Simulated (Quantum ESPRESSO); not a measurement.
## Bands by layer and vacuum level of monolayer HfNCl, strain -4 %

Aim: the bands that angle-resolved photoemission would see on monolayer HfNCl, strain -4 %, and the vacuum level. Spin–orbit coupling is left out of the bands unless a step names it.

Program: Quantum ESPRESSO 7.5. Level of theory: DFT, PBEsol, plane waves, ultrasoft GBRV pseudopotentials, scalar-relativistic. Results are calculated unless marked as measured.

## Step 1: The structure

The cell holds 6 atoms: 2 Cl, 2 Hf and 2 N. Cell: a = 3.422 Å, b = 3.422 Å, c = 21.205 Å, α = 90.0°, β = 90.0°, γ = 120.0°. It derives from HfNCl. How the cell was made: sheets cut from a layered crystal; 1 sheet; biaxial strain (%): -4. Regions: L1, 1 atom (1 Cl); L2, 2 atoms (1 N and 1 Hf); L3, 2 atoms (1 Hf and 1 N); rest, 1 atom (1 Cl). Vacuum lies along c.

## Step 2: Relaxation

The cut or typed positions aren't at rest, and spectra shift with geometry, so the relaxation comes first. A dispersion term is on.

Input file relax.in:

```
&control
  calculation = 'relax'
  prefix = 'pes'
  outdir = './tmp'
  pseudo_dir = './pp'
  tprnfor = .true.
  nstep = 45
  forc_conv_thr = 0.00117
/
&system
  ibrav = 0
  nat = 6
  ntyp = 3
  ecutwfc = 40.0
  ecutrho = 200.0
  occupations = 'smearing'
  nbnd = 32
  smearing = 'fd'
  degauss = 0.00147
  vdw_corr = 'dft-d3'
  dftd3_version = 4
/
&electrons
  conv_thr = 3.6e-08
  mixing_beta = 0.3
  electron_maxstep = 120
  mixing_mode = 'local-TF'
/
&ions
/
ATOMIC_SPECIES
Cl 35.4500 cl_pbesol_v1.4.uspp.F.UPF
Hf 178.4900 hf_pbesol_v1.uspp.F.UPF
N 14.0070 n_pbesol_v1.2.uspp.F.UPF
CELL_PARAMETERS angstrom
 3.422003421 0.000000000 0.000000000
 -1.711001710 2.963541894 0.000000000
 0.000000000 0.000000000 21.205206775
ATOMIC_POSITIONS crystal
Cl 0.333333333 0.666666667 0.646313281
Hf 0.666666667 0.333333333 0.561207377
N 0.000000000 0.000000000 0.540272788
N 0.666666667 0.333333333 0.459727212
Hf 0.000000000 0.000000000 0.438792623
Cl 0.333333333 0.666666667 0.353686719
K_POINTS automatic
6 6 1 0 0 0
```

Launch:

```bash
> OMP_NUM_THREADS=1 mpirun -n 4 pw.x -nk 4 -in relax.in > relax.out
```

The log of the run:

```text
Program PWSCF v.7.5 starts

     This program is part of the open-source Quantum ESPRESSO suite
     for quantum simulation of materials; please cite
         "P. Giannozzi et al., J. Phys.:Condens. Matter 21 395502 (2009);
         "P. Giannozzi et al., J. Phys.:Condens. Matter 29 465901 (2017);
         "P. Giannozzi et al., J. Chem. Phys. 152 154105 (2020);
          URL
     in publications or presentations arising from this work. More details at

     Parallel version (MPI & OpenMP), running on       4 processor cores
     Number of MPI processes:                 4
     Threads/MPI process:                     1

     MPI processes distributed on     1 nodes
     122103 MiB available memory on the printing compute node when the environment starts

     Current dimensions of program PWSCF are:
     Max number of different atomic species (ntypx) = 10
     Max number of k-points (npk) =  40000
     Max angular momentum in pseudopotentials (lmaxx) =  4
     Message from routine setup:
     using ibrav=0 with symmetry is DISCOURAGED, use correct ibrav instead

     K-points division:     npool     =       4
     Subspace diagonalization in iterative solution of the eigenvalue problem:
     a serial algorithm will be used

     G-vector sticks info
     --------------------
     sticks:   dense  smooth     PW     G-vecs:    dense   smooth      PW
     Sum         583     463    139                69511    49451    8291

     Using Slab Decomposition

     bravais-lattice index     =            0
     lattice parameter (alat)  =       6.4666  a.u.
     unit-cell volume          =    1451.2112 (a.u.)^3
     number of atoms/cell      =            6
     number of atomic types    =            3
     number of electrons       =        48.00
     number of Kohn-Sham states=           32
     kinetic-energy cutoff     =      40.0000  Ry
     charge density cutoff     =     200.0000  Ry
     scf convergence threshold =      3.6E-08
     mixing beta               =       0.3000
     number of iterations used =            8  local-TF  mixing
     energy convergence thresh.=      1.0E-04
     force convergence thresh. =      1.2E-03
     Exchange-correlation= SLA  PW   PSX  PSC
                           (   1   4  10   8   0   0   0)
     nstep                     =           45

     celldm(1)=   6.466649  celldm(2)=   0.000000  celldm(3)=   0.000000
     celldm(4)=   0.000000  celldm(5)=   0.000000  celldm(6)=   0.000000

     crystal axes: (cart. coord. in units of alat)
               a(1) = (   1.000000   0.000000   0.000000 )
               a(2) = (  -0.500000   0.866025   0.000000 )
               a(3) = (   0.000000   0.000000   6.196723 )

     reciprocal axes: (cart. coord. in units 2 pi/alat)
               b(1) = (  1.000000  0.577350 -0.000000 )
               b(2) = (  0.000000  1.154701  0.000000 )
               b(3) = (  0.000000 -0.000000  0.161376 )

     PseudoPot. # 1 for Cl read from file:
     ./pp/cl_pbesol_v1.4.uspp.F.UPF
     Pseudo is Ultrasoft + core correction, Zval =  7.0
     Generated by new atomic code, or converted to UPF format
     Using radial grid of  909 points,  6 beta functions with:
                l(1) =   0
                l(2) =   0
                l(3) =   1
                l(4) =   1
                l(5) =   2
                l(6) =   2
     Q(r) pseudized with  8 coefficients,  rinner =    1.300   1.300   1.300
                                                       1.300   1.300

     PseudoPot. # 2 for Hf read from file:
     ./pp/hf_pbesol_v1.uspp.F.UPF
     Pseudo is Ultrasoft + core correction, Zval = 12.0
     Generated by new atomic code, or converted to UPF format
     Using radial grid of  921 points,  8 beta functions with:
                l(1) =   0
                l(2) =   0
                l(3) =   0
                l(4) =   1
                l(5) =   1
                l(6) =   2
                l(7) =   2
                l(8) =   3
     Q(r) pseudized with  6 coefficients,  rinner =    1.200   1.200   1.200
                                                       1.200   1.200   1.200
                                                       1.200

     PseudoPot. # 3 for N  read from file:
     ./pp/n_pbesol_v1.2.uspp.F.UPF
     Pseudo is Ultrasoft + core correction, Zval =  5.0
     Generated by new atomic code, or converted to UPF format
     Using radial grid of  729 points,  4 beta functions with:
                l(1) =   0
                l(2) =   0
                l(3) =   1
                l(4) =   1
     Q(r) pseudized with  8 coefficients,  rinner =    0.900   0.900   0.900

     atomic species   valence    mass     pseudopotential
     Cl                7.00    35.45000     Cl( 1.00)
     Hf               12.00   178.49000     Hf( 1.00)
     N                 5.00    14.00700     N ( 1.00)

     12 Sym. Ops., with inversion, found ( 6 have fractional translation)

   Cartesian axes

     site n.     atom                  positions (alat units)
         1        Cl     tau(   1) = (  -0.0000000   0.5773503   4.0050243  )
         2        Hf     tau(   2) = (   0.5000000   0.2886751   3.4776466  )
         3        N      tau(   3) = (   0.0000000   0.0000000   3.3479207  )
         4        N      tau(   4) = (   0.5000000   0.2886751   2.8488021  )
         5        Hf     tau(   5) = (   0.0000000   0.0000000   2.7190763  )
         6        Cl     tau(   6) = (  -0.0000000   0.5773503   2.1916986  )

     --------------------------------------------
     DFT-D3 Dispersion Correction (3-body terms):
     --------------------------------------------
       Reference C6 values for interpolation:

         atom   Coordination number   C6
         N          0.000            50.54
         N          0.994            44.25
         N          2.014            39.35
         N          2.990            31.16
         Cl         0.000           184.69
         Cl         0.997           180.80
         Hf         0.000          2882.48
         Hf         1.925          1560.77
         Hf         3.884           841.95

       Values used:

         atom   Coordination number  R0_AB[au]  C6      C8
         Cl         3.107            2.933    180.80   7543.49
         Hf        14.150            4.011    841.95 170130.07
         N          4.157            2.478     31.16    687.49
         N          4.157            2.478     31.16    687.49
         Hf        14.150            4.011    841.95 170130.07
         Cl         3.107            2.933    180.80   7543.49

         Molecular C6 ( Ry / a.u.^6 ) =      9120.54

[...]
Energy error            =      2.4E-05 Ry
     Gradient error          =      1.7E-03 Ry/Bohr

     number of scf cycles    =   7
     number of bfgs steps    =   6

     energy             old  =    -424.5896306783 Ry
     energy             new  =    -424.5896544710 Ry

     CASE: energy            _new < energy            _old

     new trust radius        =       0.0033824330 bohr
     new conv_thr            =       0.0000000004 Ry

ATOMIC_POSITIONS (crystal)
[...]
Hf              -0.0000000000       -0.0000000000        0.4362924485
Cl               0.3333333330        0.6666666670        0.3502267284

     XML data file
     NEW-OLD atomic charge density approx. for the potential

     Check: negative core charge=   -0.000017

[...]
per-process dynamical memory:    88.0 Mb

     Self-consistent Calculation

[...]
Threshold (ethr) on eigenvalues was too large:
     Diagonalizing with lowered threshold

[...]
total energy              =    -424.58966249 Ry
[...]
iteration #  2     ecut=    40.00 Ry     beta= 0.30
     Davidson diagonalization with overlap
     ethr =  8.96E-09,  avg # of iterations =  1.0

[...]
total cpu time spent up to now is      176.6 secs

     total energy              =    -424.58966097 Ry
     estimated scf accuracy    <       0.00000267 Ry

     iteration #  3     ecut=    40.00 Ry     beta= 0.30
     Davidson diagonalization with overlap
     ethr =  5.56E-09,  avg # of iterations =  2.0

     negative rho (up, down):  2.510E-01 0.000E+00

     total cpu time spent up to now is      178.2 secs

     total energy              =    -424.58966153 Ry
     estimated scf accuracy    <       0.00000006 Ry

     iteration #  4     ecut=    40.00 Ry     beta= 0.30
     Davidson diagonalization with overlap
     ethr =  1.33E-10,  avg # of iterations =  3.7

     negative rho (up, down):  2.510E-01 0.000E+00

     total cpu time spent up to now is      179.7 secs

     total energy              =    -424.58966153 Ry
     estimated scf accuracy    <       0.00000003 Ry

     iteration #  5     ecut=    40.00 Ry     beta= 0.30
     Davidson diagonalization with overlap
     ethr =  7.21E-11,  avg # of iterations =  2.0

     negative rho (up, down):  2.510E-01 0.000E+00

     total cpu time spent up to now is      181.3 secs

     total energy              =    -424.58966153 Ry
     estimated scf accuracy    <          4.9E-09 Ry

     iteration #  6     ecut=    40.00 Ry     beta= 0.30
     Davidson diagonalization with overlap
     ethr =  1.03E-11,  avg # of iterations =  2.9

     negative rho (up, down):  2.510E-01 0.000E+00

     total cpu time spent up to now is      182.8 secs

     total energy              =    -424.58966153 Ry
     estimated scf accuracy    <          3.4E-09 Ry

     iteration #  7     ecut=    40.00 Ry     beta= 0.30
     Davidson diagonalization with overlap
     ethr =  7.07E-12,  avg # of iterations =  2.0

     negative rho (up, down):  2.510E-01 0.000E+00

     total cpu time spent up to now is      184.2 secs

     total energy              =    -424.58966153 Ry
     estimated scf accuracy    <          1.5E-09 Ry

     iteration #  8     ecut=    40.00 Ry     beta= 0.30
     Davidson diagonalization with overlap
     ethr =  3.13E-12,  avg # of iterations =  1.3

     negative rho (up, down):  2.510E-01 0.000E+00

     total cpu time spent up to now is      185.7 secs

     total energy              =    -424.58966153 Ry
     estimated scf accuracy    <          7.6E-10 Ry

     iteration #  9     ecut=    40.00 Ry     beta= 0.30
     Davidson diagonalization with overlap
     ethr =  1.59E-12,  avg # of iterations =  2.6

     negative rho (up, down):  2.510E-01 0.000E+00

     total cpu time spent up to now is      186.8 secs

     End of self-consistent calculation

          k = 0.0000 0.0000 0.0000 (  6273 PWs)   bands (ev):

[...]
k = 0.0000 0.1925 0.0000 (  6229 PWs)   bands (ev):

[...]
k = 0.0000 0.3849 0.0000 (  6211 PWs)   bands (ev):

[...]
k = 0.0000-0.5774 0.0000 (  6146 PWs)   bands (ev):

[...]
k = 0.1667 0.2887 0.0000 (  6205 PWs)   bands (ev):

[...]
k = 0.1667 0.4811 0.0000 (  6176 PWs)   bands (ev):

   -60.0887 -60.0825 -29.2307 -29.2119 -28.9674 -28.9082 -28.8625 -28.8119
   -13.9719 -13.9566 -12.2198 -11.7611  -4.8426  -3.8868  -3.6125  -3.4015
    -3.0980  -2.9016  -2.4347  -1.9119  -1.6369  -1.1929  -0.4941   0.0057
     3.7906   4.6571   5.6002   5.8090   6.2515   6.4702   7.1251   7.8347

          k = 0.3333 0.5774 0.0000 (  6186 PWs)   bands (ev):

   -60.0834 -60.0834 -29.1941 -29.1941 -29.0723 -28.9718 -28.8462 -28.8462
   -13.8732 -13.8697 -11.8642 -11.8642  -4.2330  -4.2330  -3.4387  -3.4113
    -3.4113  -2.8126  -2.7830  -1.9425  -1.9425  -0.9463  -0.9463   0.1399
     3.0167   3.9519   5.7467   5.7467   6.9095   7.0776   7.8122   7.8122

     the Fermi energy is     1.6271 ev

!    total energy              =    -424.58966153 Ry
     estimated scf accuracy    <          1.2E-10 Ry
     smearing contrib. (-TS)   =       0.00000000 Ry
     internal energy E=F+TS    =    -424.58966153 Ry

     The total energy is F=E-TS. E is the sum of the following terms:
     one-electron contribution =   -2401.78556116 Ry
     hartree contribution      =    1207.03560710 Ry
     xc contribution           =    -180.49979610 Ry
     ewald contribution        =     950.74913932 Ry
     DFT-D3 Dispersion         =      -0.08905070 Ry

     convergence has been achieved in   9 iterations

     negative rho (up, down):  2.510E-01 0.000E+00

     Forces acting on atoms (cartesian axes, Ry/au):

     atom    1 type  1   force =    -0.00000000   -0.00000000   -0.00031513
     atom    2 type  2   force =     0.00000000    0.00000000    0.00055711
     atom    3 type  3   force =     0.00000000   -0.00000000    0.00033370
     atom    4 type  3   force =     0.00000000   -0.00000000   -0.00033370
     atom    5 type  2   force =    -0.00000000    0.00000000   -0.00055711
     atom    6 type  1   force =    -0.00000000   -0.00000000    0.00031513

     Total force =     0.001021     Total SCF correction =     0.000029
     Energy error            =      7.1E-06 Ry
     Gradient error          =      5.6E-04 Ry/Bohr

     bfgs converged in   8 scf cycles and   7 bfgs steps
     (criteria: energy <  1.0E-04 Ry, force <  1.2E-03 Ry/Bohr)

     End of BFGS Geometry Optimization

     Final energy             =    -424.5896615322 Ry

     File ./tmp/pes.bfgs deleted, as requested
Begin final coordinates

ATOMIC_POSITIONS (crystal)
Cl               0.3333333330        0.6666666670        0.6497732716
Hf               0.6666666670        0.3333333330        0.5637075515
N               -0.0000000000        0.0000000000        0.5401649726
N                0.6666666670        0.3333333330        0.4598350274
Hf              -0.0000000000       -0.0000000000        0.4362924485
Cl               0.3333333330        0.6666666670        0.3502267284
End final coordinates

     XML data file, charge density, pseudopotentials, collected wavefunctions

     Called by init_run:

     Called by electrons:

     Called by c_bands:

     Called by *egterg:

     Called by h_psi:
                                        0.00s GPU  (     848 calls)

     General routines

     Parallel routines

=------------------------------------------------------------------------------=
   JOB DONE.
=------------------------------------------------------------------------------=
Note: The following floating-point exceptions are signalling: IEEE_UNDERFLOW_FLAG
Note: The following floating-point exceptions are signalling: IEEE_UNDERFLOW_FLAG
Note: The following floating-point exceptions are signalling: IEEE_UNDERFLOW_FLAG
Note: The following floating-point exceptions are signalling: IEEE_UNDERFLOW_FLAG
```

Wall time 3.1 min (4 MPI ranks of Intel Xeon at 2.70GHz, shared host).

The steps of the relaxation:

| step | energy less that of the first step (eV) | largest force (eV/Å) |
| --- | --- | --- |
| 1 | 0.0000 | 0.9144 |
| 2 | -0.0301 | 0.3829 |
| 3 | -0.0459 | 0.3500 |
| 4 | -0.0534 | 0.2777 |
| 5 | -0.0598 | 0.1690 |
| 6 | -0.0644 | 0.0894 |
| 7 | -0.0647 | 0.0436 |
| 8 | -0.0648 | 0.0143 |

The atoms that moved most (Å):

| atom | dx | dy | dz | length |
| --- | --- | --- | --- | --- |
| Cl1 | 0.000 | 0.000 | 0.073 | 0.073 |
| Cl6 | 0.000 | 0.000 | -0.073 | 0.073 |
| Hf2 | 0.000 | 0.000 | 0.053 | 0.053 |
| Hf5 | 0.000 | 0.000 | -0.053 | 0.053 |

The relaxed structure:

```cif
data_structure
_symmetry_space_group_name_H-M 'P 1'
_symmetry_Int_Tables_number 1
_cell_length_a 3.4220
_cell_length_b 3.4220
_cell_length_c 21.2052
_cell_angle_alpha 90.000
_cell_angle_beta 90.000
_cell_angle_gamma 120.000
_cell_volume 215.05
loop_
_atom_site_label
_atom_site_type_symbol
_atom_site_fract_x
_atom_site_fract_y
_atom_site_fract_z
_atom_site_occupancy
Cl1 Cl 0.33333 0.66667 0.64977 1
Hf2 Hf 0.66667 0.33333 0.56371 1
N3 N 0.00000 0.00000 0.54016 1
N4 N 0.66667 0.33333 0.45984 1
Hf5 Hf 0.00000 0.00000 0.43629 1
Cl6 Cl 0.33333 0.66667 0.35023 1
```

A gap read on the k-mesh alone can miss the band edges.

This step gave:

| Property | Result |
| --- | --- |
| free energy | -5776.8366 eV |
| Fermi energy | 1.627 eV |
| gap on the k-mesh | 2.410 eV |

The relaxation ends 11 meV an atom lower, with a largest force of 0.014 eV/Å.

(Part 1 of 4 ends here.)

[Logs are printed without paths, hosts, clocks, repeated set-up lines and the standing remarks that a program may print on its own settings, such as how far it seeks lower states.]

[Hosts, paths, dates, database ids (printed as entryN), source tags and the programs' standing remarks are cut or masked in the printed files.]

[Maps of the electrostatic potential energy from the unnamed code leave out the sawtooth potential of an applied field or a dipole correction, so their vacuum need not be flat; work functions include it.]
